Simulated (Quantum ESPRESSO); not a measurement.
# KClO2: valence-band photoemission, part 6 of 16

Wanted: projected DOS of KClO2, weighted into photoemission and X-ray emission spectra, at several levels of theory.

Quantum ESPRESSO 7.5; DFT, PBEsol, plane waves, ultrasoft GBRV pseudopotentials, scalar-relativistic (the session's first sound run).

So far. Step 5 (The base run: bands): At this level the gap is 2.19 eV on the path. Step 5 (The base run: bands): The path shows an indirect gap of 2.19 eV (valence top at Γ, conduction bottom at Y). The least direct gap is 2.93 eV.

**6. With LDA: self-consistent run**

This step: DFT, LDA, plane waves, ultrasoft GBRV pseudopotentials, scalar-relativistic (Quantum ESPRESSO 7.5).

The run is repeated with LDA on the same cell, to see how much the levels hang on the functional.

scf.in reads:

```
&control
  calculation = 'scf'
  prefix = 'pes'
  outdir = './tmp'
  pseudo_dir = './pp'
  tprnfor = .true.
  tstress = .true.
/
&system
  ibrav = 0
  nat = 8
  ntyp = 3
  ecutwfc = 40.0
  ecutrho = 200.0
  occupations = 'smearing'
  nbnd = 48
  smearing = 'fd'
  degauss = 0.00147
/
&electrons
  conv_thr = 4.8e-08
  mixing_beta = 0.5
  electron_maxstep = 120
/
ATOMIC_SPECIES
K 39.0983 k_lda_v1.4.uspp.F.UPF
Cl 35.4500 cl_lda_v1.4.uspp.F.UPF
O 15.9990 o_lda_v1.2.uspp.F.UPF
CELL_PARAMETERS angstrom
 3.072300000 -3.189900000 0.000000000
 3.072300000 3.189900000 0.000000000
 0.000000000 0.000000000 7.375500000
ATOMIC_POSITIONS crystal
K 0.000000000 0.000000000 0.500000000
K 0.000000000 0.000000000 0.000000000
Cl 0.468610000 0.531390000 0.750000000
Cl 0.531390000 0.468610000 0.250000000
O 0.881600000 0.531000000 0.250000000
O 0.118400000 0.469000000 0.750000000
O 0.531000000 0.881600000 0.750000000
O 0.469000000 0.118400000 0.250000000
K_POINTS automatic
6 6 4 0 0 0
```

Command:

```bash
$ OMP_NUM_THREADS=1 mpirun -n 4 pw.x -nk 4 -in scf.in > scf.out
```

The program printed:

```text
[banner, memory and clock lines left out]
Program PWSCF v.7.5 starts

          URL

     Message from routine setup:
     using ibrav=0 with symmetry is DISCOURAGED, use correct ibrav instead

     G-vector sticks info

     bravais-lattice index     =            0
     lattice parameter (alat)  =       8.3693  a.u.
     unit-cell volume          =     975.5707 (a.u.)^3
     number of atoms/cell      =            8
     number of atomic types    =            3
     number of electrons       =        56.00
     number of Kohn-Sham states=           48
     kinetic-energy cutoff     =      40.0000  Ry
     charge density cutoff     =     200.0000  Ry
     scf convergence threshold =      4.8E-08
     mixing beta               =       0.5000
     number of iterations used =            8  plain     mixing
     Exchange-correlation= SLA  PZ   NOGX NOGC
                           (   1   1   0   0   0   0   0)

     celldm(1)=   8.369266  celldm(2)=   0.000000  celldm(3)=   0.000000
     celldm(4)=   0.000000  celldm(5)=   0.000000  celldm(6)=   0.000000

     crystal axes: (cart. coord. in units of alat)
               a(1) = (   0.693705  -0.720259   0.000000 )
               a(2) = (   0.693705   0.720259   0.000000 )
               a(3) = (   0.000000   0.000000   1.665340 )

     reciprocal axes: (cart. coord. in units 2 pi/alat)
               b(1) = (  0.720767 -0.694195  0.000000 )
               b(2) = (  0.720767  0.694195 -0.000000 )
               b(3) = ( -0.000000  0.000000  0.600478 )

     PseudoPot. # 1 for K  read from file:
     ./pp/k_lda_v1.4.uspp.F.UPF
     Pseudo is Ultrasoft + core correction, Zval =  9.0
     Generated by new atomic code, or converted to UPF format
     Using radial grid of  841 points,  6 beta functions with:
                l(1) =   0
                l(2) =   0
                l(3) =   1
                l(4) =   1
                l(5) =   2
                l(6) =   2
     Q(r) pseudized with  6 coefficients,  rinner =    1.500   1.500   1.500
                                                       1.500   1.500

     PseudoPot. # 2 for Cl read from file:
     ./pp/cl_lda_v1.4.uspp.F.UPF
     Pseudo is Ultrasoft + core correction, Zval =  7.0
     Generated by new atomic code, or converted to UPF format
     Using radial grid of  909 points,  6 beta functions with:
                l(1) =   0
                l(2) =   0
                l(3) =   1
                l(4) =   1
                l(5) =   2
                l(6) =   2
     Q(r) pseudized with  8 coefficients,  rinner =    1.300   1.300   1.300
                                                       1.300   1.300

     PseudoPot. # 3 for O  read from file:
     ./pp/o_lda_v1.2.uspp.F.UPF
     Pseudo is Ultrasoft + core correction, Zval =  6.0
     Generated by new atomic code, or converted to UPF format
     Using radial grid of  737 points,  5 beta functions with:
                l(1) =   0
                l(2) =   0
                l(3) =   1
                l(4) =   1
                l(5) =   2
     Q(r) pseudized with  8 coefficients,  rinner =    0.900   0.900   0.900
                                                       0.900   0.900

     atomic species   valence    mass     pseudopotential
     K                 9.00    39.09830     K ( 1.00)
     Cl                7.00    35.45000     Cl( 1.00)
     O                 6.00    15.99900     O ( 1.00)

      8 Sym. Ops., with inversion, found ( 4 have fractional translation)

   Cartesian axes

     site n.     atom                  positions (alat units)
         1        K      tau(   1) = (   0.0000000   0.0000000   0.8326701  )
         2        K      tau(   2) = (   0.0000000   0.0000000   0.0000000  )
         3        Cl     tau(   3) = (   0.6937055   0.0452178   1.2490051  )
         4        Cl     tau(   4) = (   0.6937055  -0.0452178   0.4163350  )
         5        O      tau(   5) = (   0.9799283  -0.2525227   0.4163350  )
         6        O      tau(   6) = (   0.4074826   0.2525227   1.2490051  )
         7        O      tau(   7) = (   0.9799283   0.2525227   1.2490051  )
         8        O      tau(   8) = (   0.4074826  -0.2525227   0.4163350  )

     number of k points=    39  Fermi-Dirac smearing, width (Ry)=  0.0015
                       cart. coord. in units 2pi/alat
        k(    1) = (   0.0000000   0.0000000   0.0000000), wk =   0.0138889
        k(    2) = (   0.0000000   0.0000000   0.1501195), wk =   0.0277778
        k(    3) = (   0.0000000   0.0000000  -0.3002390), wk =   0.0138889
        k(    4) = (   0.1201278   0.1156992   0.0000000), wk =   0.0555556
        k(    5) = (   0.1201278   0.1156992   0.1501195), wk =   0.1111111
        k(    6) = (   0.1201278   0.1156992  -0.3002390), wk =   0.0555556
        k(    7) = (   0.2402557   0.2313983   0.0000000), wk =   0.0555556
        k(    8) = (   0.2402557   0.2313983   0.1501195), wk =   0.1111111
        k(    9) = (   0.2402557   0.2313983  -0.3002390), wk =   0.0555556
        k(   10) = (  -0.3603835  -0.3470975   0.0000000), wk =   0.0277778
        k(   11) = (  -0.3603835  -0.3470975   0.1501195), wk =   0.0555556
        k(   12) = (  -0.3603835  -0.3470975  -0.3002390), wk =   0.0277778
        k(   13) = (   0.2402557   0.0000000   0.0000000), wk =   0.0277778
        k(   14) = (   0.2402557   0.0000000   0.1501195), wk =   0.0555556
        k(   15) = (   0.2402557   0.0000000  -0.3002390), wk =   0.0277778
        k(   16) = (   0.3603835   0.1156992   0.0000000), wk =   0.0555556
[...]
k(   32) = (  -0.1201278  -0.5784958   0.1501195), wk =   0.1111111
        k(   33) = (  -0.1201278  -0.5784958  -0.3002390), wk =   0.0555556
        k(   34) = (  -0.0000000  -0.4627966   0.0000000), wk =   0.0277778
        k(   35) = (  -0.0000000  -0.4627966   0.1501195), wk =   0.0555556
        k(   36) = (  -0.0000000  -0.4627966  -0.3002390), wk =   0.0277778
        k(   37) = (  -0.7207670   0.0000000   0.0000000), wk =   0.0138889
        k(   38) = (  -0.7207670   0.0000000   0.1501195), wk =   0.0277778
        k(   39) = (  -0.7207670   0.0000000  -0.3002390), wk =   0.0138889

     Dense  grid:    46547 G-vectors     FFT dimensions: (  40,  40,  64)

     Smooth grid:    33331 G-vectors     FFT dimensions: (  36,  36,  60)

     Check: negative core charge=   -0.000002

     Initial potential from superposition of free atoms

     starting charge      54.9944, renormalised to      56.0000

     negative rho (up, down):  2.833E-02 0.000E+00
     Starting wfcs are   40 randomized atomic wfcs +    8 random wfcs

[...]
iteration #  6     ecut=    40.00 Ry     beta= 0.50
     Davidson diagonalization with overlap
     ethr =  7.18E-08,  avg # of iterations =  5.7

     negative rho (up, down):  2.464E-02 0.000E+00

     total energy              =    -309.47538408 Ry
     estimated scf accuracy    <       0.00000281 Ry

     iteration #  7     ecut=    40.00 Ry     beta= 0.50
     Davidson diagonalization with overlap
     ethr =  5.01E-09,  avg # of iterations =  5.6

     negative rho (up, down):  2.462E-02 0.000E+00

     total energy              =    -309.47538540 Ry
     estimated scf accuracy    <       0.00000050 Ry

     iteration #  8     ecut=    40.00 Ry     beta= 0.50
     Davidson diagonalization with overlap
     ethr =  8.93E-10,  avg # of iterations =  2.4

     negative rho (up, down):  2.462E-02 0.000E+00

     End of self-consistent calculation

          k = 0.0000 0.0000 0.0000 (  4171 PWs)   bands (ev):

   -24.5914 -24.5529 -18.7914 -18.7717 -15.1131 -15.1127  -8.8683  -8.3571
    -8.3006  -8.2585  -8.2267  -8.2180  -8.1357  -7.8423  -3.5872  -3.5428
    -3.5003  -3.3774  -3.0146  -2.0826   1.0466   1.2289   1.2466   1.2892
     1.5202   1.5587   3.9847   4.4898   7.4408   8.9044   9.1713   9.3301
     9.3550   9.7762  10.0513  11.2679  11.5498  11.7984  12.2908  12.5238
    12.6725  13.1007  13.3208  13.4495  13.4719  13.5317  13.7975  15.1719

          k = 0.0000 0.0000 0.1501 (  4176 PWs)   bands (ev):

   -24.5858 -24.5586 -18.7885 -18.7745 -15.1130 -15.1127  -8.8132  -8.4789
    -8.2902  -8.2528  -8.2371  -8.2240  -8.0488  -7.8669  -3.5679  -3.5371
    -3.5071  -3.4354  -2.8608  -2.2199   1.0821   1.2218   1.2758   1.3202
     1.4885   1.5138   4.0528   4.4081   7.6603   8.7093   9.1897   9.3026
     9.4238   9.8874  10.0794  11.2514  11.4663  11.8996  11.9221  12.4675
    12.6458  12.8924  13.3410  13.4473  13.4800  13.7072  13.9344  14.8261

          k = 0.0000 0.0000-0.3002 (  4188 PWs)   bands (ev):

   -24.5722 -24.5722 -18.7815 -18.7815 -15.1129 -15.1129  -8.6669  -8.6669
    -8.2639  -8.2639  -8.2387  -8.2387  -7.9391  -7.9391  -3.5226  -3.5226
    -3.5142  -3.5142  -2.5386  -2.5386   1.1571   1.1571   1.3685   1.3685
     1.4313   1.4313   4.2240   4.2240   8.1919   8.1919   9.2413   9.2413
[...]
k = 0.1201 0.1157 0.0000 (  4193 PWs)   bands (ev):

[...]
k = 0.1201 0.1157 0.1501 (  4178 PWs)   bands (ev):

[...]
k = 0.1201 0.1157-0.3002 (  4178 PWs)   bands (ev):

[...]
k = 0.2403 0.2314 0.0000 (  4164 PWs)   bands (ev):

[...]
k = 0.2403 0.2314 0.1501 (  4181 PWs)   bands (ev):

[...]
k = 0.2403 0.2314-0.3002 (  4168 PWs)   bands (ev):

[...]
k =-0.3604-0.3471 0.0000 (  4166 PWs)   bands (ev):

[...]
k =-0.3604-0.3471 0.1501 (  4170 PWs)   bands (ev):

[...]
k =-0.3604-0.3471-0.3002 (  4172 PWs)   bands (ev):

[...]
k = 0.2403 0.0000 0.0000 (  4166 PWs)   bands (ev):

[...]
k = 0.2403 0.0000 0.1501 (  4171 PWs)   bands (ev):

[...]
k = 0.2403 0.0000-0.3002 (  4162 PWs)   bands (ev):

[...]
k = 0.3604 0.1157 0.0000 (  4165 PWs)   bands (ev):

[...]
k = 0.3604 0.1157 0.1501 (  4167 PWs)   bands (ev):

[...]
k = 0.3604 0.1157-0.3002 (  4172 PWs)   bands (ev):

[...]
k =-0.2403-0.4628 0.0000 (  4157 PWs)   bands (ev):

[...]
k =-0.2403-0.4628 0.1501 (  4168 PWs)   bands (ev):

[...]
k =-0.2403-0.4628-0.3002 (  4160 PWs)   bands (ev):

[...]
k =-0.1201-0.3471 0.0000 (  4167 PWs)   bands (ev):

[...]
k =-0.1201-0.3471 0.1501 (  4170 PWs)   bands (ev):

[...]
k =-0.1201-0.3471-0.3002 (  4174 PWs)   bands (ev):

[...]
k = 0.0000-0.2314 0.0000 (  4186 PWs)   bands (ev):

[...]
k = 0.0000-0.2314 0.1501 (  4176 PWs)   bands (ev):

[...]
k = 0.0000-0.2314-0.3002 (  4176 PWs)   bands (ev):

[...]
k = 0.4805 0.0000 0.0000 (  4148 PWs)   bands (ev):

[...]
k = 0.4805 0.0000 0.1501 (  4168 PWs)   bands (ev):

[...]
k = 0.4805 0.0000-0.3002 (  4170 PWs)   bands (ev):

[...]
k =-0.1201-0.5785 0.0000 (  4143 PWs)   bands (ev):

[...]
k =-0.1201-0.5785 0.1501 (  4163 PWs)   bands (ev):

[...]
k =-0.1201-0.5785-0.3002 (  4160 PWs)   bands (ev):

[...]
k =-0.0000-0.4628 0.0000 (  4166 PWs)   bands (ev):

[...]
k =-0.0000-0.4628 0.1501 (  4161 PWs)   bands (ev):

[...]
k =-0.0000-0.4628-0.3002 (  4170 PWs)   bands (ev):

[...]
k =-0.7208 0.0000 0.0000 (  4148 PWs)   bands (ev):

[...]
k =-0.7208 0.0000 0.1501 (  4140 PWs)   bands (ev):

[...]
9.4612  11.1669  11.4950  12.3801  12.6226  12.6693  12.6887  12.8488
    13.0802  13.3327  13.6436  13.6911  13.7118  13.8678  14.0242  14.1568

          k =-0.7208 0.0000-0.3002 (  4148 PWs)   bands (ev):

   -24.5617 -24.5617 -18.6579 -18.6579 -15.2877 -15.2877  -9.2797  -9.2797
    -8.3375  -8.3375  -8.2775  -8.2775  -8.1364  -8.1364  -2.5917  -2.5917
    -2.4654  -2.4654  -2.2559  -2.2559   1.1726   1.1726   1.2266   1.2266
     1.8539   1.8539   3.5675   3.5675   6.7164   6.7164   6.7832   6.7832
    10.2941  10.2941  12.2231  12.2231  12.5424  12.5424  12.9692  12.9692
    13.0128  13.0128  13.3571  13.3571  13.6488  13.6488  14.0895  14.0895

     the Fermi energy is     6.0113 ev

!    total energy              =    -309.47538547 Ry
     estimated scf accuracy    <       0.00000003 Ry
     smearing contrib. (-TS)   =      -0.00000000 Ry
     internal energy E=F+TS    =    -309.47538547 Ry

     The total energy is F=E-TS. E is the sum of the following terms:
     one-electron contribution =    -118.62121582 Ry
     hartree contribution      =      83.00114847 Ry
     xc contribution           =     -65.28414718 Ry
     ewald contribution        =    -208.57117094 Ry

     convergence has been achieved in   8 iterations

     negative rho (up, down):  2.462E-02 0.000E+00

     Forces acting on atoms (cartesian axes, Ry/au):

     atom    1 type  1   force =     0.00000000   -0.00000000    0.00000000
     atom    2 type  1   force =     0.00000000    0.00000000    0.00000000
     atom    3 type  2   force =    -0.00000000   -0.01191720    0.00000000
     atom    4 type  2   force =     0.00000000    0.01191720   -0.00000000
     atom    5 type  3   force =     0.01039413   -0.00519128    0.00000000
     atom    6 type  3   force =    -0.01039413    0.00519128    0.00000000
     atom    7 type  3   force =     0.01039413    0.00519128   -0.00000000
     atom    8 type  3   force =    -0.01039413   -0.00519128    0.00000000

     Total force =     0.028705     Total SCF correction =     0.000409

     Computing stress (Cartesian axis) and pressure

     negative rho (up, down):  2.462E-02 0.000E+00
          total   stress  (Ry/bohr**3)                   (kbar)     P=      -27.17
  -0.00016427  -0.00000000   0.00000000          -24.17       -0.00        0.00
  -0.00000000  -0.00018396   0.00000000           -0.00      -27.06        0.00
   0.00000000   0.00000000  -0.00020591            0.00        0.00      -30.29

     XML data file, charge density, pseudopotentials, collected wavefunctions

                                        0.00s GPU  (     476 calls)
```

It took 44 s on 4 MPI ranks of Arm Neoverse V1, shared host.

This step gave:

```
free energy       : -4210.6271 eV
Fermi energy      : 6.011 eV
pressure          : -2.717 GPa
gap on the k-mesh : 2.113 eV
```

At this level the gap is 2.11 eV on the k-mesh of the self-consistent run, which can miss the band edges.

(Part 6 of 16 ends here.)

[Logs are printed without paths, hosts, clocks, repeated set-up lines and the standing remarks that a program may print on its own settings, such as how far it seeks lower states.]

[Hosts, paths, dates, database ids (printed as entryN), source tags and the programs' standing remarks are cut or masked in the printed files.]

[Maps of the electrostatic potential energy from the unnamed code leave out the sawtooth potential of an applied field or a dipole correction, so their vacuum need not be flat; work functions include it.]

[Peak lists hold at most the 14 tallest peaks of each spectrum; further lines can be left out.]
